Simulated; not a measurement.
# Quasi-harmonic thermodynamics of CaS (Oldhamite, Fm-3m), part 4 of 4

Aim: the lattice, expansion, heat capacity and bulk modulus of CaS (Oldhamite) as it warms.

Measurements to reproduce:
- heat capacity C_P per formula unit 47.4 J/mol/K near room temperature (given in “High-Throughput Prediction of Finite-Temperature Properties using the Quasi-Harmonic Approximation”, 2016, arXiv:1603.06924)

DFT LDA, scalar-relativistic, plane waves, PAW (the session's first sound run).

So far, isothermal bulk modulus at 298 K (GPa): step 5 (the quasi-harmonic study, functional LDA, q-mesh 2×2×2) 63.6; step 6 (q-mesh 4×4×4) 63.6. Also principal linear expansion coefficients at 298 K (× 1e-6/K): step 5 13.3; step 6 13.3.

The database entry behind the starting cell differs from later determinations by our own check (0.1 to 0.3 % short, probably kX units), so it need not match the best structure at ambient conditions.

## Step 7: A new level, relaxed again (continued)

Level of this step: DFT PBE, scalar-relativistic, plane waves, PAW.

Relaxation path:

| step | energy less that of the first step (eV) | largest force component (eV/Å) | pressure (GPa) | volume (Å³) |
| --- | --- | --- | --- | --- |
| 1 | 0.0000 | 0.0000 | 5.28 | 43.06 |
| 2 | -0.0387 | 0.0000 | -2.29 | 48.67 |
| 3 | -0.0540 | 0.0000 | -0.29 | 46.83 |
| 4 | -0.0542 | 0.0000 | 0.02 | 46.57 |
| 5 | -0.0542 | 0.0000 | 0.00 | 46.58 |
| 6* | -0.0543 | 0.0000 | 0.00 | 46.58 |

Relaxation steps marked * repeat the geometry before them on a plane-wave basis chosen anew for their cell, so energy and pressure can jump there.

The run keeps the 48 symmetry operations that it works with, so distortions that break them were not tested.

| conventional cell, symmetrised | before | after | change |
| --- | --- | --- | --- |
| a (Å) | 5.564 | 5.712 | +2.7 % |
| b (Å) | 5.564 | 5.712 | +2.7 % |
| c (Å) | 5.564 | 5.712 | +2.7 % |
| volume (Å³/atom) | 21.53 | 23.29 | +8.2 % |

The relaxed structure:

```cif
data_structure
_symmetry_space_group_name_H-M 'P 1'
_symmetry_Int_Tables_number 1
_cell_length_a 4.0388
_cell_length_b 4.0388
_cell_length_c 4.0388
_cell_angle_alpha 60.000
_cell_angle_beta 60.000
_cell_angle_gamma 60.000
_cell_volume 46.58
loop_
_atom_site_label
_atom_site_type_symbol
_atom_site_fract_x
_atom_site_fract_y
_atom_site_fract_z
_atom_site_occupancy
Ca1 Ca 0.00000 0.00000 0.00000 1
S2 S 0.50000 0.50000 0.50000 1
```

This step gave:

```
pressure          : 0.002922 GPa
gap on the k-mesh : 2.381 eV
volume per atom   : 23.29 Å³
```

The residual pressure is 0.0029 GPa, small enough for phonons.

## Step 8: Phonons on strained cells, q-mesh 4×4×4

The study relaxes the crystal at several strains, solves the phonons on some of them and minimises the free energy at each temperature (static energy, vibrations, the electrons in a metal, and PV under a set pressure); the q-mesh sets how far the force constants reach.

input.yaml

```yaml
crystal:
  lattice:
    - [0.0, 2.8558422589, 2.8558422589]
    - [2.8558422589, 0.0, 2.8558422589]
    - [2.8558422589, 2.8558422589, 0.0]
  atoms:
    - { symbol: Ca, position: [0.0, 0.0, 0.0] }
    - { symbol: S, position: [0.5, 0.5, 0.5] }
kpoints:
  mp_grid: { grid: [8, 8, 8] }
hamiltonian:
  xc: pbe
scf:
  occupations: { method: fixed }
output:
  eigenvalues: true
phonons:
  method: dfpt
  qmesh: [4, 4, 4]
  temperatures: { t_max: 800.0, t_step: 50 }
  thermal_expansion: {}
```

Started as:

```
dft run input.yaml --threads 4 --pin off --max-ram 8192MiB --backend cpu --events-out ev --progress --plain --runs-dir out
```

Numbers of over 12 decimals in the logs are rounded to 6 here.

Log:

```text
[...]
Crystal: 2 atoms, lattice volume = 46.584 Å³
Basis set: ecut = 487.2 eV, 1139 PW (Γ), exchange–correlation on 60×60×60 points (8 copies of the dense FFT grid, shifted against one another)
Bands: 12, of which v1, the nominal top of the filled ones, is band 8 counted from 1 (7 counted from 0)
Symmetry: 48 space group operations
[...]
800.00    4.09707    4.09707    4.09707    48.6300 |   20.17   20.17   20.17   60.52 |   54.97 |    53.317    49.423 |    45.37    48.95
[...]
vibrations' free energy: its fit passes through its cells
  the electrons' free energy at temperature is not in it: every band gap is over 0.83 eV
  free energies summed between the sampled wave vectors
[...]
band gaps on the cells' k-points are 2.314 to 2.533 eV
[key lines of the parts left out:]
SCF converged after 10 iterations
Free energy (F): -2723.262361 eV
Fermi energy:    5.878572 eV
P = ⅓ Tr σ = 0.0034 GPa (0.034 kbar)
```

The job ended after 11 min (4 threads of Arm Neoverse N1, shared host; peak memory 1.1 GiB).

Changing the level of theory (LDA → PBE) takes the volume expansion at 298 K from 39.8 to 47.4 × 10⁻⁶/K and B_T from 63.6 to 52.9 GPa.

## Step 9: Comparing the runs

Times are for 4 threads of Arm Neoverse N1, shared host. The series side by side:

| no. | functional | cutoff (eV) | k-mesh | q-mesh | method | pressure (GPa) | volume expansion coefficient at 298 K (1e-6/K) | C_P at 298 K (J/mol-atom/K) | isothermal bulk modulus at 298 K (GPa) | time | memory (GiB) |
| --- | --- | --- | --- | --- | --- | --- | --- | --- | --- | --- | --- |
| 1 | lda | 487.2 | 8×8×8 | 2×2×2 | dfpt | 0 | 39.94 | 23.32 | 63.62 | 2 min | 0.59 |
| 2 | lda | 487.2 | 8×8×8 | 4×4×4 | dfpt | 0 | 39.84 | 23.31 | 63.57 | 9.7 min | 1.0 |
| 3 | pbe | 487.2 | 8×8×8 | 4×4×4 | dfpt | 0 | 47.41 | 23.72 | 52.93 | 11 min | 1.1 |

The runs together, line volume. The expansion coefficient, volume by temperature; values in 1e-6/K:

| temperature (K) | lda, 487.2, 8×8×8, 2×2×2, dfpt, 0 | lda, 487.2, 8×8×8, 4×4×4, dfpt, 0 | pbe, 487.2, 8×8×8, 4×4×4, dfpt, 0 |
| --- | --- | --- | --- |
| 0 | 0 | 0 | 0 |
| 50 | 4.72 | 4.65 | 7.19 |
| 100 | 20.1 | 20.0 | 26.2 |
| 150 | 29.8 | 29.7 | 36.7 |
| 200 | 35.0 | 34.9 | 42.1 |
| 250 | 38.0 | 37.9 | 45.3 |
| 298 | 39.9 | 39.8 | 47.4 |
| 300 | 40 | 39.9 | 47.5 |
| 350 | 41.5 | 41.4 | 49.2 |
| 400 | 42.6 | 42.5 | 50.6 |
| 450 | 43.6 | 43.6 | 51.9 |
| 500 | 44.5 | 44.5 | 53.1 |
| 550 | 45.4 | 45.3 | 54.3 |
| 600 | 46.2 | 46.1 | 55.5 |
| 650 | 47.0 | 47.0 | 56.7 |
| 700 | 47.7 | 47.8 | 57.9 |
| 750 | 48.5 | 48.5 | 59.2 |
| 800 | 49.3 | 49.4 | 60.5 |

The runs together, line C_P. Heat capacity, C_P against temperature; values in J/mol-atom/K:

| temperature (K) | lda, 487.2, 8×8×8, 2×2×2, dfpt, 0 | lda, 487.2, 8×8×8, 4×4×4, dfpt, 0 | pbe, 487.2, 8×8×8, 4×4×4, dfpt, 0 |
| --- | --- | --- | --- |
| 0 | 0 | 0 | 0 |
| 50 | 3.64 | 3.69 | 4.44 |
| 100 | 12.9 | 12.9 | 14.1 |
| 150 | 18.2 | 18.2 | 19.1 |
| 200 | 20.9 | 20.9 | 21.6 |
| 250 | 22.4 | 22.4 | 22.9 |
| 298 | 23.3 | 23.3 | 23.7 |
| 300 | 23.3 | 23.3 | 23.7 |
| 350 | 24.0 | 23.9 | 24.3 |
| 400 | 24.4 | 24.4 | 24.7 |
| 450 | 24.7 | 24.7 | 25.1 |
| 500 | 25.0 | 25.0 | 25.3 |
| 550 | 25.2 | 25.2 | 25.6 |
| 600 | 25.5 | 25.4 | 25.8 |
| 650 | 25.6 | 25.6 | 26.0 |
| 700 | 25.8 | 25.8 | 26.2 |
| 750 | 26.0 | 26.0 | 26.4 |
| 800 | 26.1 | 26.1 | 26.7 |

## Step 10: Results

| Quantity | Value |
| --- | --- |
| settings of these figures | PBE, 487.2 eV, k 8×8×8, q 4×4×4 |
| volume expansion coefficient at 298 K | 47.41 1e-6/K |
| C_P at 298 K | 23.72 J/mol-atom/K |
| entropy at 298 K | 29.50 J/mol-atom/K |
| isothermal bulk modulus at 298 K | 52.93 GPa |
| Grüneisen parameter at 298 K | 1.541 |
| volume at 298 K | 23.66 Å³/atom |
| principal linear expansion coefficients at 298 K | 15.81, 15.81, 15.81 1e-6/K |

Near room temperature CaS (Oldhamite) expands by 47.4 × 10⁻⁶/K in volume by PBE, with C_P = 23.7 J/(mol K) per mole of atoms and B_T = 52.9 GPa. C_P at room temperature is 95 % of the classical 3R an atom; C_V is 93 %, and the rest is expansion work. A measured heat capacity per formula unit near room temperature is 47.4 J/mol/K (arXiv:1603.06924); the calculated 47.4 J/mol/K agrees within half a per cent. The levels of theory differ by up to 7.6 × 10⁻⁶/K in the volume expansion at 298 K.

[Logs are printed without paths, hosts, clocks, repeated set-up lines and the standing remarks that a program may print on its own settings, such as how far it seeks lower states.]

[Hosts, paths, dates, database ids (printed as entryN), source tags and the programs' standing remarks are cut or masked in the printed files.]

[A step with changed settings may run another functional than the one named; its input shows which.]
